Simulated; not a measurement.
# Bands by layer and vacuum level of bilayer CuF2, part 2 of 3

How far below the vacuum do the levels of bilayer CuF2 lie, and where along the normal do they sit?

DFT, PBEsol+U, plane-wave PAW, default files, scalar-relativistic.

So far, gap on the k-mesh (eV): step 3 (relaxation) 0.753.

### Step 4. Bands by layer

The main run: bands along the zone's path, each state's share in the top and middle regions, the DOS and the planar potential.

The input, input.yaml:

```yaml
crystal:
  lattice:
    - [3.747011, 0.0, 0.0]
    - [0.0, 3.747011, 0.0]
    - [0.0, 0.0, 18.607305]
  atoms:
    - { symbol: Cu, position: [0.0, 0.0, 0.591799737], spin: 0.6 }
    - { symbol: F, position: [0.0, 0.5, 0.5921986972] }
    - { symbol: F, position: [0.5, 0.0, 0.5921986972] }
    - { symbol: Cu, position: [0.0, 0.0, 0.4081998417], spin: -0.6 }
    - { symbol: F, position: [0.0, 0.5, 0.4078015134] }
    - { symbol: F, position: [0.5, 0.0, 0.4078015134] }
magnetization:
  spin_polarized: true
kpoints:
  mp_grid: { grid: [10, 10, 1] }
scf:
  occupations: { method: fermi_dirac, width: 0.05 }
  n_extra_bands: 8
hamiltonian:
  xc: pbesol
  pseudopotentials: { kind: paw }
  hubbard: [{ species: Cu, l: d, u_eff: 6 }]
output:
  forces: true
  write_potential: true
  volumetric_format: []
  efg: { contact_densities: true }
  dos:
    projected: true
    de: 0.05
    e_range: [-30, 12]
    method: { smearing: { sigma: 0.15, scheme: gaussian } }
  eigenstates:
    kpoints:
      - [0.5, 0.5, 0.0]
      - [0.475, 0.475, 0.0]
      - [0.45, 0.45, 0.0]
      - [0.425, 0.425, 0.0]
      - [0.4, 0.4, 0.0]
      - [0.375, 0.375, 0.0]
      # [... 40 more points ...]
      - [0.5, 0.42857143, 0.0]
      - [0.5, 0.46428571, 0.0]
    e_range: [-8.0, 4.0]
    unfold:
      supercell_matrix: [[1, 0, 0], [0, 1, 0], [0, 0, 1]]
      layers:
        axis: 3
        edges: [0.188098, 0.451534, 0.548466, 0.549004, 0.811902]
```

Launch:

```sh
$ dft run input.yaml --threads 4 --pin off --max-ram 8192MiB --backend cpu --events-out ev --progress --plain --runs-dir out
```

Numbers of over 12 decimals in the logs are rounded to 6 here.

What it wrote:

```text
[...]
Crystal: 6 atoms, lattice volume = 261.248 Å³
Basis set: ecut = 420 eV, 5087 PW (Γ), exchange–correlation on 54×54×250 points (8 copies of the dense FFT grid, shifted against one another)
Bands: 41, of which v1, the nominal top of the filled ones, is band 33 counted from 1 (32 counted from 0)
Symmetry: 8 space group operations
[...]
k-points: 21 of 100
[...]
Starting moments: Σ|m| = 1.2 μB on 2 of 6 sites
[...]
SCF iter   1: F=—  HF=-16377.491825 eV  |F-HF|=—  |Δ(HF+E_count)|=         —  Δρ=4.87e-2 (↑4.87e-2 ↓4.87e-2)  dr2=1.99e1  dr2_m=1.55e-1  M=0.000 μB ∫|m|=0.995 μB  β_m=0.30  ethr=3.10e-3  ⟨swp⟩=6.3  Hψ=6901  notcnv=0  defer=5
[...]
SCF iter  20: F=-16374.021330 eV  HF=-16374.021330 eV  |F-HF|=1.73e-9  |Δ(HF+E_count)|=   3.66e-8  Δρ=2.31e-6 (↑2.31e-6 ↓1.96e-6)  dr2=6.45e-9  dr2_m=1.02e-8  M=-0.000 μB ∫|m|=2.079 μB  ethr=1.52e-10  ⟨swp⟩=16.0  Hψ=12790  notcnv=0
SCF 1 converged in 20 iterations: F = -16374.021330 eV  dr2 = 6.45e-9
[...]
Symmetry: 4 space group operations
k-points: 27 of 100
[...]
SCF iter   1: F=—  HF=-16374.021330 eV  |F-HF|=—  |Δ(HF+E_count)|=         —  Δρ=2.31e-6 (↑2.31e-6 ↓1.96e-6)  dr2=6.45e-9  dr2_m=1.02e-8  M=-0.000 μB ∫|m|=2.079 μB  ethr=9.77e-12  ⟨swp⟩=1.0  Hψ=9518  notcnv=0
[...]
an SCF along what the orbitals of the run's state read of its open shells (or to have them read: on a GPU, or by another smearing), with 4 of the crystal's symmetry operations given up (27 k-points in place of 21), reached no lower state that the run goes on to. This is no proof of a minimum
[...]
SCF converged after 20 iterations
Magnetization: -0.0000 μB (33.0000 up, 33.0000 down)
Absolute magnetization: 2.0466 μB (∫|ρ↑−ρ↓|, with the PAW one-centre terms)
[...]
Per-site moments (μB) at R_I (Å): [(0.791668, 0.772827), (0.087131, 0.772827), (0.087131, 0.772827), (-0.791668, 0.772827), (-0.087130, 0.772827), (-0.087130, 0.772827)]
Free energy (F): -16374.021330 eV
[...]
Internal energy: -16374.021318 eV  (E = F + TS)
E sigma→0 (E₀):  -16374.021324 eV
Entropy (-TS):   -0.000012 eV (-0.002 meV/atom)
Fermi energy:    -3.305263 eV
[...]
--- Forces (eV/Å), atoms counted from 1 ---
  atom   1  Cu     0.00000000     0.00000000     0.00853089
  atom   2  F     -0.00000000     0.00000000     0.02294000
  atom   3  F      0.00000000     0.00000000     0.02294000
  atom   4  Cu     0.00000000     0.00000000    -0.00850447
  atom   5  F      0.00000000     0.00000000    -0.02295287
  atom   6  F      0.00000000     0.00000000    -0.02295287
  max |Σ_I F_I| component: 6.74e-7 eV/Å
--- PAW observables at the nuclei: V_zz in 10²¹ V/m², potentials from the cell's mean, atoms counted from 1 ---
  atom   1  Cu V_zz =   -16.155984   η = 0.0000   by run symmetry: allowed
            electrostatic potential = -3741.534986 V   contact ρ = 147240.207499 e/Å³   contact ρ_s (e/Å³): all electrons -0.420316, valence +2.225438
  atom   2  F  V_zz =   +17.921029   η = 0.2629   by run symmetry: allowed
[...]
atom   3  F  V_zz =   +17.921029   η = 0.2629   by run symmetry: allowed
[...]
atom   4  Cu V_zz =   -16.156107   η = 0.0000   by run symmetry: allowed
[...]
atom   5  F  V_zz =   +17.921034   η = 0.2628   by run symmetry: allowed
[...]
atom   6  F  V_zz =   +17.921034   η = 0.2628   by run symmetry: allowed
[...]
--- Band table (eV; the first three rows and the last of 42) ---
  k-point 0 ↑: bands = [... 29 lower, -5.3959, -5.3959, -5.2624, -5.2624, -2.9259, 0.0831, 1.3498, 2.6087, ... 4 higher]
  k-point 1 ↑: bands = [... 29 lower, -5.4402, -5.3715, -5.3606, -5.2350, -2.7901, 0.2771, 1.5090, 2.6790, ... 4 higher]
  k-point 2 ↑: bands = [... 29 lower, -5.5327, -5.3574, -5.3070, -5.1628, -2.5170, 0.8147, 1.9525, 2.8742, ... 4 higher]
  k-point 20 ↓: bands = [... 29 lower, -5.0069, -4.6617, -4.5565, -3.6794, -0.2331, 2.9597, 4.9249, 5.2465, ... 4 higher]
Occupation matrices written to <dir>
```

The job ended after 41 s (4 threads of Arm Neoverse V2, shared host; peak memory 1.2 GiB; 2.6 min of CPU time).

Numbers from this step:

- free energy: -16374.0213 eV
- Fermi energy: -3.305 eV
- site moments: 0.7917, 0.08713, 0.08713, -0.7917, -0.08713, -0.08713 μB
- zero of energy: valence-band maximum
- share of occupied states in no projected shell: 0.0058 of the occupied states in the window
- ionisation potential, upper face: 6.790 eV
- ionisation potential, lower face: 6.790 eV

A(k,E), total, spin up over k along the path and E. Zero: valence-band maximum.

Values in eV⁻¹, 12 rows by 16 columns, each cell a mean:
```
0.1 0.0 0.1 0.2 1.1 0.5 0.1 0.2 0.9 1.2 1.2 1.1 0.3 0.1 0.0 0.1
0.1 0.1 0.1 0.1 0.1 0.8 1.2 1.1 0.4 0.1 0.1 0.1 0.1 0.1 0.1 0.1
1.3 1.1 0.2 0.1 0.1 0.1 0.1 0.1 0.1 0.1 0.1 0.1 0.1 0.2 1.0 1.3
3.0 2.8 2.3 1.1 0.4 0.3 0.3 0.3 0.3 0.5 0.8 1.0 1.2 2.8 3.1 3.0
6.0 6.3 7.0 6.3 6.4 6.5 6.4 6.5 6.4 5.4 4.6 4.4 5.5 6.1 6.1 6.0
1.0 1.2 1.9 3.7 3.1 2.0 1.7 1.8 2.2 3.9 5.4 5.7 4.6 2.5 1.2 1.0
1.3 1.3 1.3 1.3 2.1 1.8 1.9 1.8 2.1 2.0 1.1 1.0 1.2 1.3 1.3 1.3
1.4 1.4 1.5 1.7 2.5 3.7 3.2 3.5 3.3 3.1 3.1 3.1 2.4 1.6 1.4 1.4
1.8 2.1 2.9 3.5 4.1 5.9 7.6 7.0 5.6 4.2 3.4 2.9 2.1 2.6 2.2 1.8
4.3 4.1 3.7 4.6 5.8 5.1 4.7 4.5 4.9 5.3 5.0 4.9 5.1 3.8 4.0 4.2
2.4 2.9 3.7 3.0 1.3 1.4 0.9 1.3 0.8 1.2 2.0 2.4 3.1 4.2 2.9 2.4
2.7 2.3 1.1 0.4 1.2 0.3 0.1 0.1 1.0 0.4 0.1 0.1 0.2 0.7 2.3 2.7
```
Columns: k along the path (Å⁻¹) from 0 to 2.86; rows upwards: E (eV) from -7.33 to 1.77.

A(k,E), total, spin dn over k along the path and E. Zero: valence-band maximum.

Values in eV⁻¹, 12 rows by 16 columns, each cell a mean:
```
0.1 0.0 0.1 0.2 1.1 0.5 0.1 0.2 0.9 1.2 1.2 1.1 0.3 0.1 0.0 0.1
0.1 0.1 0.1 0.1 0.1 0.8 1.2 1.1 0.4 0.1 0.1 0.1 0.1 0.1 0.1 0.1
1.3 1.1 0.2 0.1 0.1 0.1 0.1 0.1 0.1 0.1 0.1 0.1 0.1 0.2 1.0 1.3
3.0 2.8 2.3 1.1 0.4 0.3 0.3 0.3 0.3 0.5 0.8 1.0 1.2 2.8 3.1 3.0
6.0 6.3 7.0 6.3 6.4 6.5 6.4 6.5 6.4 5.4 4.6 4.4 5.5 6.1 6.1 6.0
1.0 1.2 1.9 3.7 3.1 2.0 1.7 1.8 2.2 3.9 5.4 5.7 4.6 2.5 1.2 1.0
1.3 1.3 1.3 1.3 2.1 1.8 1.9 1.8 2.1 2.0 1.1 1.0 1.2 1.3 1.3 1.3
1.4 1.4 1.5 1.7 2.5 3.7 3.2 3.5 3.3 3.1 3.1 3.1 2.4 1.6 1.4 1.4
1.8 2.1 2.9 3.5 4.1 5.9 7.6 7.0 5.6 4.2 3.4 2.9 2.1 2.6 2.2 1.8
4.2 4.1 3.7 4.6 5.8 5.1 4.7 4.5 4.9 5.3 5.0 4.9 5.1 3.8 4.0 4.2
2.4 2.9 3.7 3.0 1.3 1.4 0.9 1.3 0.8 1.2 2.0 2.4 3.1 4.2 2.9 2.4
2.7 2.3 1.1 0.4 1.2 0.3 0.1 0.1 1.0 0.4 0.1 0.1 0.2 0.7 2.3 2.7
```
Columns: k along the path (Å⁻¹) from 0 to 2.86; rows upwards: E (eV) from -7.33 to 1.77.

A(k,E), top over k along the path and E. Zero: valence-band maximum.

Values in eV⁻¹, 12 rows by 16 columns, each cell a mean:
```
0.1 0.0 0.1 0.2 1.1 0.5 0.1 0.2 0.9 1.1 1.1 1.1 0.3 0.1 0.0 0.1
0.1 0.1 0.1 0.1 0.1 0.8 1.2 1.1 0.4 0.1 0.1 0.1 0.1 0.1 0.1 0.1
1.3 1.1 0.2 0.1 0.1 0.1 0.1 0.1 0.1 0.1 0.1 0.1 0.1 0.2 1.0 1.3
3.0 2.8 2.3 1.1 0.4 0.3 0.3 0.3 0.3 0.5 0.8 0.9 1.2 2.7 3.1 3.0
5.8 6.1 6.8 6.2 6.2 6.4 6.3 6.3 6.2 5.2 4.4 4.3 5.3 5.9 5.9 5.8
1.0 1.1 1.8 3.6 2.9 1.9 1.6 1.8 2.1 3.7 5.2 5.5 4.4 2.4 1.2 1.0
1.2 1.2 1.2 1.2 2.0 1.7 1.7 1.6 2.0 1.9 1.0 0.9 1.2 1.2 1.2 1.2
1.3 1.3 1.4 1.6 2.4 3.6 3.1 3.4 3.2 2.9 3.0 3.0 2.3 1.4 1.3 1.3
1.8 2.0 2.8 3.4 4.0 5.7 7.4 6.9 5.5 4.1 3.3 2.8 2.1 2.5 2.1 1.8
4.1 4.0 3.6 4.5 5.6 5.0 4.7 4.4 4.9 5.2 4.9 4.8 5.0 3.7 3.8 4.1
2.4 2.8 3.6 2.9 1.3 1.4 0.9 1.3 0.8 1.1 2.0 2.4 3.1 4.1 2.8 2.4
2.7 2.2 1.0 0.4 1.1 0.3 0.1 0.1 1.0 0.4 0.1 0.1 0.2 0.7 2.3 2.7
```
Columns: k along the path (Å⁻¹) from 0 to 2.86; rows upwards: E (eV) from -7.33 to 1.77.

A(k,E), middle over k along the path and E. Zero: valence-band maximum.

Ten even steps from '0' (0.002 eV⁻¹) to '9' (0.526 eV⁻¹), each cell a mean:
```
000000000000000000111110000000
000000000000000000000000000000
000000000000000000000000000000
000000000000000000000000000000
000000000000000000000000000000
000000000000000000000000000000
111000000000000000000000011111
766543221100000112344444545667
678999778877677886543335579876
111247864334443234566678852111
000000366543334457799974100000
111000014775557765421110000111
444444443225652232233444444444
665554322443234655443322455566
222233456666664322221245432222
111111234557887543322222211111
555555433455445566666654345555
455555554210001234333333445554
222111110000000000122223222222
111111000000000000000000111111
111100000000000000000000001111
000000000000000000000000000000
```
Columns: k along the path (Å⁻¹) from 0 to 2.86; rows upwards: E (eV) from -7.33 to 1.77.

Peaks of A(k,E) at the labelled points: for each region the eleven nearest the zero at most, each over 6 % of that point's highest, and the highest may be left out; weight and spread sum the levels within three half widths or 0.3 eV, so near peaks share levels. Peaks of the spectral function, the first 40 of 93 rows:

```tsv
point	weight on	E (eV)	A (1/eV)	weight near the peak	rms spread of levels (eV)
M	total	-4.71	8.705	2	0
M	total	-3.97	8.324	2	0
M	total	-3.29	8.269	2	0
M	total	-2.03	9.61	4	0.117
M	total	-1.79	11.37	8	0.187
M	total	-1.57	18.97	10	0.174
M	total	-1.33	18.52	8	0.121
M	total	-0.97	12.44	4	0.053
M	total	-0.91	12.2	4	0.053
M	total	-0.01	8.188	2	0
M	top	-4.71	4.308	0.993	0
M	top	-3.97	3.766	0.902	0
M	top	-3.29	3.86	0.933	0
M	top	-2.03	4.736	1.977	0.117
M	top	-1.79	5.583	3.886	0.187
M	top	-1.57	9.083	4.824	0.175
M	top	-1.33	8.93	3.835	0.121
M	top	-0.97	6.158	1.986	0.053
M	top	-0.91	6.043	1.986	0.053
M	top	-0.01	4.078	0.997	0
M	middle	-6.59	0.106	0.022	0
M	middle	-6.25	0.115	0.023	0
M	middle	-5.67	0.613	0.151	0
M	middle	-5.19	0.594	0.146	0
M	middle	-4.71	0.085	0.013	0
M	middle	-3.97	0.772	0.191	0
M	middle	-3.29	0.532	0.13	0
M	middle	-2.01	0.133	0.043	0.116
M	middle	-1.57	0.775	0.338	0.14
M	middle	-1.33	0.637	0.317	0.12
M	middle	-0.99	0.115	0.026	0.053
Γ	total	-4.75	14.05	10	0.089
Γ	total	-4.55	31.33	14	0.16
Γ	total	-4.29	20.08	14	0.18
Γ	total	-4.09	11.52	6	0.096
Γ	total	-3.25	8.688	2	0
Γ	total	-2.77	8.621	2	0
Γ	total	-1.97	11.29	8	0.11
Γ	total	-1.73	24.86	12	0.137
Γ	total	-1.61	21.85	10	0.083
```

The DOS has structure finer than the step of the table below, so its rows give means over 1 eV, whole bins alone (the curve runs from -23.7 to 8.80 eV). Peaks (eV: height): total -21.3: 12.9, -5.2: 12.2, -4.1: 7.49, -1.6: 15.0; F 2p -4.2: 4.68, -1.6: 13.5; Cu 3d -5.2: 10.5, -4.0: 2.75, -3.4: 2.72; Cu 4s 5.3: 0.881, 5.7: 0.848, 6.3: 1.13, 7.6: 0.681; Cu 4p* 6.6: 2.09, 7.3: 2.33, 8.0: 1.82.

* holds the states left over by the projection beside any projected weight of its own. DOS against E, zero at the valence-band maximum; means over each step; values in states/eV/cell:

```tsv
E (eV)	total	F 2p	Cu 3d	Cu 4s	Cu 4p*	F 2s
-23	0	0	0	0	0	0
-22	1.76	0.00122	0.0425	0.169	3.1e-4	1.54
-21	6.24	0.00783	0.137	0.130	0.00244	5.95
-20	5.5e-4	0	2.3e-5	0	0	5.3e-4
-19	0	0	0	0	0	0
-18	0	0	0	0	0	0
-17	0	0	0	0	0	0
-16	0	0	0	0	0	0
-15	0	0	0	0	0	0
-14	0	0	0	0	0	0
-13	0	0	0	0	0	0
-12	0	0	0	0	0	0
-11	0	0	0	0	0	0
-10	0	0	0	0	0	0
-9	0.0406	0.0100	0.0304	6.1e-5	6.7e-5	1.0e-4
-8	1.36	0.388	0.931	0.0213	0.00545	0.0155
-7	1.33	0.589	0.653	0.0610	0.00927	0.0210
-6	6.83	1.70	5.00	0.0660	0.0290	0.0365
-5	8.74	1.60	7.08	0.0102	0.0306	0.0270
-4	4.88	2.60	2.01	0.197	0.0611	0.00764
-3	2.92	1.84	0.907	0.113	0.0445	0.0152
-2	10.8	9.62	1.04	0.0608	0.0960	0.0270
-1	4.86	4.36	0.457	0.00601	0.0263	0.00734
0	0.190	0.142	0.0453	1.2e-4	0.00159	5.4e-4
1	0.540	0.0456	0.457	0.00799	0.00735	0.0223
2	0.986	0.174	0.737	0.0276	0.0140	0.0327
3	0.463	0.146	0.306	0.00200	0.00461	0.00440
4	0.253	0.0145	0.0101	0.182	0.0131	0.0332
5	0.686	0.0561	0.00974	0.486	0.0675	0.0669
6	1.71	0.155	0.0199	0.850	0.608	0.0736
7	2.61	0.110	0.0107	0.557	1.90	0.0338
8	2.18	0.0840	0.00688	0.435	1.64	0.0207
```

Sums over each group's atoms; a table of it gives point samples, which can step over narrow peaks. DOS of the group against E, zero at the valence-band maximum; 7 of 8 lines; values in states/eV:

```tsv
E (eV)	layer 2: F 2p	layer 1: F 2p	layer 2: Cu 3d	layer 1: Cu 3d	layer 1: Cu 4s	layer 2: Cu 4s	layer 2: F 2s
-22	9.5e-5	9.5e-5	0.00549	0.00548	0.0292	0.0293	0.206
-20	0	0	0	0	0	0	0
-18	0	0	0	0	0	0	0
-16	0	0	0	0	0	0	0
-14	0	0	0	0	0	0	0
-12	0	0	0	0	0	0	0
-10	0	0	0	0	0	0	0
-8	0.276	0.276	0.638	0.638	0.0197	0.0197	0.00903
-6	0.971	0.971	2.37	2.37	0.0426	0.0426	0.0213
-4	1.52	1.52	1.22	1.22	0.169	0.169	0.00363
-2	5.29	5.29	0.636	0.636	0.0533	0.0533	0.0207
0	0.0750	0.0750	0.0239	0.0239	3.3e-5	3.3e-5	1.6e-4
2	0.0724	0.0724	0.277	0.277	0.00867	0.00867	0.0115
4	0.00592	0.00592	0.00232	0.00232	0.136	0.136	0.0258
6	0.0778	0.0778	0.0109	0.0109	0.392	0.392	0.0325
8	0.0373	0.0373	0.00298	0.00298	0.194	0.194	0.00935
```

Simulated valence spectra by photon energy, shown to 13 eV, since a deeper line would dwarf them at some energies; the 100 % can be that line's tail at the edge; this run's widths, added to any smearing of the DOS itself: Gaussian 0.3 eV, Lorentzian 0.1 eV. Table of intensity by binding energy, zero at the valence-band maximum; values in % of the maximum within 13 eV:

```tsv
binding energy (eV)	21.2 eV	100 eV	1486.7 eV	2150 eV	8047.8 eV
-1.0	0.360	0.359	0.207	0.212	0.284
-0.5	0.580	0.563	0.310	0.317	0.412
0.0	2.21	2.17	1.20	1.21	1.41
0.5	5.11	4.83	2.54	2.60	3.22
1.0	26.5	21.8	8.72	8.89	10.8
1.5	96.5	81.5	34.4	35.0	41.1
2.0	84.5	72.0	31.6	32.5	44.8
2.5	36.8	31.2	13.7	14.2	20.8
3.0	14.5	15.2	9.45	9.81	15.7
3.5	17.3	30.2	27.5	28.4	45.7
4.0	30.2	40.4	31.3	32.3	51.4
4.5	33.9	53.1	44.3	44.4	47.0
5.0	34.1	82.3	82.2	82.2	82.2
5.5	40.7	95.3	94.4	94.5	95.6
6.0	30.1	60.2	56.9	57.4	64.5
6.5	14.2	24.3	21.8	22.3	29.9
7.0	7.47	11.6	10.2	10.6	17.2
7.5	4.71	8.72	8.22	8.45	11.4
8.0	7.61	14.8	13.9	14.2	17.5
8.5	2.87	5.79	5.48	5.52	6.13
9.0	0.339	0.625	0.584	0.597	0.770
9.5	0.191	0.337	0.315	0.327	0.466
10.0	0.139	0.240	0.227	0.238	0.369
10.5	0.109	0.186	0.180	0.191	0.321
11.0	0.0897	0.152	0.150	0.162	0.296
11.5	-	0.127	0.130	0.142	0.284
12.0	-	0.109	0.116	0.130	0.282
12.5	-	0.0955	0.107	0.122	0.288
```

Maxima picked by a test of local sharpness, so broad peaks and shoulders can be missing; peaks within 0.45 eV of a curve's cut are left out. Valence peaks, by row:

```tsv
photon energy (eV)	binding energy (eV)	height (% of the maximum within 13 eV)	main shell	its share (%)
21.2	8.076	7.908	F 2p	52.15
21.2	5.276	41.44	Cu 3d	66.54
21.2	4.226	37.59	F 2p	81.05
21.2	3.426	17.47	F 2p	60.78
21.2	1.626	100	F 2p	95.82
100	21.28	38.56	F 2s	93.89
100	8.076	15.4	Cu 3d	79.74
100	5.276	100	Cu 3d	89.61
100	3.476	30.39	Cu 3d	74.25
100	1.626	84.4	F 2p	83.91
1487	21.28	184.2	F 2s	98.13
1487	8.076	14.53	Cu 3d	90.75
1487	5.276	100	Cu 3d	96.22
1487	4.126	32.89	Cu 3d	77.47
1487	3.476	27.71	Cu 3d	87.43
1487	1.626	35.7	F 2p	57.89
2150	21.28	265.1	F 2s	98.37
2150	8.076	14.74	Cu 3d	89.05
2150	5.276	100	Cu 3d	95.79
2150	4.126	33.81	Cu 3d	75.03
2150	3.476	28.59	Cu 3d	84.36
2150	1.626	36.32	F 2p	57.99
8048	21.28	1147	F 2s	98.03
8048	8.076	18.03	Cu 3d	68.93
8048	5.276	100	Cu 3d	90.68
8048	4.076	52.63	Cu 3d	46.04
8048	3.476	46.15	Cu 3d	49.48
8048	1.926	45.73	F 2p	48.45
```

From the valence-band maximum. Table of planar mean, electrostatic potential by z:

```tsv
z (Å)	planar mean, electrostatic potential (eV)
0	6.79
1	6.79
2	6.79
3	6.79
4	6.79
5	6.78
6	6.65
7	0.388
8	-4.75
9	6.54
10	5.72
11	-10.9
12	5.55
13	6.75
14	6.79
15	6.79
16	6.79
17	6.79
18	6.79
```

The intensity has structure finer than the step of the table below, so its rows give means over 1 eV, whole bins alone (the curve runs from -23.7 to 1.40 eV). Peaks (eV: height): Cu L-alpha -5.3: 99.9; F K -1.7: 99.9; F K, E along x -4.2: 40.4, -1.7: 80.9; F K, E along y -4.2: 40.4, -1.7: 80.9; F K, E along z -1.7: 138.

Shapes are the site's partial DOS without matrix elements, which overweights lines from ligand s bands. Intensity against emission energy less the core level's binding energy, zero at the valence-band maximum; means over each step; values in % of the unpolarised maximum:

```tsv
emission energy less the core level's binding energy (eV)	Cu L-alpha	F K	F K, E along x	F K, E along y	F K, E along z
-23	0.220	0.0224	0.0236	0.0236	0.0201
-22	0.999	0.0492	0.0625	0.0625	0.0226
-21	1.52	0.0858	0.116	0.116	0.0257
-20	0.419	0.0359	0.0400	0.0400	0.0277
-19	0.205	0.0338	0.0352	0.0352	0.0311
-18	0.195	0.0381	0.0396	0.0396	0.0352
-17	0.215	0.0439	0.0457	0.0457	0.0403
-16	0.249	0.0514	0.0538	0.0538	0.0466
-15	0.300	0.0610	0.0643	0.0643	0.0544
-14	0.374	0.0740	0.0787	0.0787	0.0646
-13	0.483	0.0920	0.0991	0.0991	0.0779
-12	0.656	0.119	0.130	0.130	0.0960
-11	0.960	0.162	0.182	0.182	0.122
-10	1.66	0.251	0.297	0.297	0.160
-9	5.11	1.00	1.39	1.39	0.223
-8	13.7	3.93	5.72	5.72	0.346
-7	23.9	7.76	11.2	11.2	0.808
-6	71.2	16.7	21.1	21.1	7.97
-5	87.9	20.4	23.0	23.0	15.3
-4	43.5	24.8	34.0	34.0	6.57
-3	20.5	28.3	21.4	21.4	42.2
-2	15.8	84.7	67.2	67.2	120
-1	9.39	49.4	46.5	46.5	55.3
0	2.77	5.32	6.17	6.17	3.61
```

Window up to 8.8 eV. Shell moments, by row:

```tsv
element	shell	occupied states an atom	centre of occupied part (eV)	rms width of occupied part (eV)	centre up to the window's top (eV)	rms width up to the window's top (eV)
Cu	4s	0.4173	-10.49	8.355	2.21	8.342
Cu	4p*	0.1533	-3.577	2.392	6.772	2.796
Cu	3d	9.166	-5.173	2.16	-4.606	2.857
F	2s	1.913	-20.94	2.368	-19.99	5.41
F	2p	5.714	-2.866	1.788	-2.612	2.26
```

Shapes are the site's partial DOS without matrix elements, which overweights lines from ligand s bands. Emission peaks, by row:

```tsv
line	energy (eV)	height (%)
Cu L-alpha	-5.326	100
Cu L-alpha	-1.826	16.56
F K	-4.276	28.76
F K	-1.726	100
F K, E along x	-5.976	22.63
F K, E along x	-4.226	40.49
F K, E along x	-1.676	80.9
F K, E along y	-5.976	22.63
F K, E along y	-4.226	40.49
F K, E along y	-1.676	80.9
F K, E along z	-5.226	18.5
F K, E along z	-1.726	138.4
```

The spectra weight each projected shell by its atomic cross section (Dirac–Hartree–Slater) and angular factor, for unpolarised light with the analyser at 54.7° from the beam. Broadening, on top of any smearing of the DOS itself: a Gaussian of 0.3 eV and a Lorentzian of 0.1 eV plus 0 times the binding energy (full widths), Fermi edge at 20 K. Each atom is damped by exp[−depth/(λ cos θ)], θ = 30° from the normal, λ from the universal curve. Curves are cut 10 eV under the photon energy, above any shell that the free atom's threshold puts out of reach, or at the lower edge of the window: 11.2 eV at 21.2 eV, 23.7 eV at 100 eV, 23.7 eV at 1486.7 eV, 23.7 eV at 2150 eV and 23.7 eV at 8047.8 eV. A star in tables and legends marks shells that hold the states left over by the projection (0.6 % of the filled ones), a stand-in for orbitals that the files don't project on. Dipole terms alone, which is rough above 3 keV; no background, satellites or final-state effects.

How the area divides among the shells (%):

```tsv
shell	21.2 eV	100 eV	1486.7 eV	2150 eV	8047.8 eV
Cu 4s	0.0	0.1	0.8	1.3	5.1
Cu 3d	23.8	53.1	51.2	43.4	15.4
F 2s	0.0	8.5	37.9	46.5	75.4
F 2p	76.2	38.4	10.0	8.7	3.9
```

(Continued in part 3 of 3.)

[Logs are printed without paths, hosts, clocks, repeated set-up lines and the standing remarks that a program may print on its own settings, such as how far it seeks lower states.]

[Hosts, paths, dates, database ids (printed as entryN), source tags and the programs' standing remarks are cut or masked in the printed files.]

[Maps of the electrostatic potential energy from the program leave out the sawtooth potential of an applied field or a dipole correction, so their vacuum need not be flat; work functions include it.]
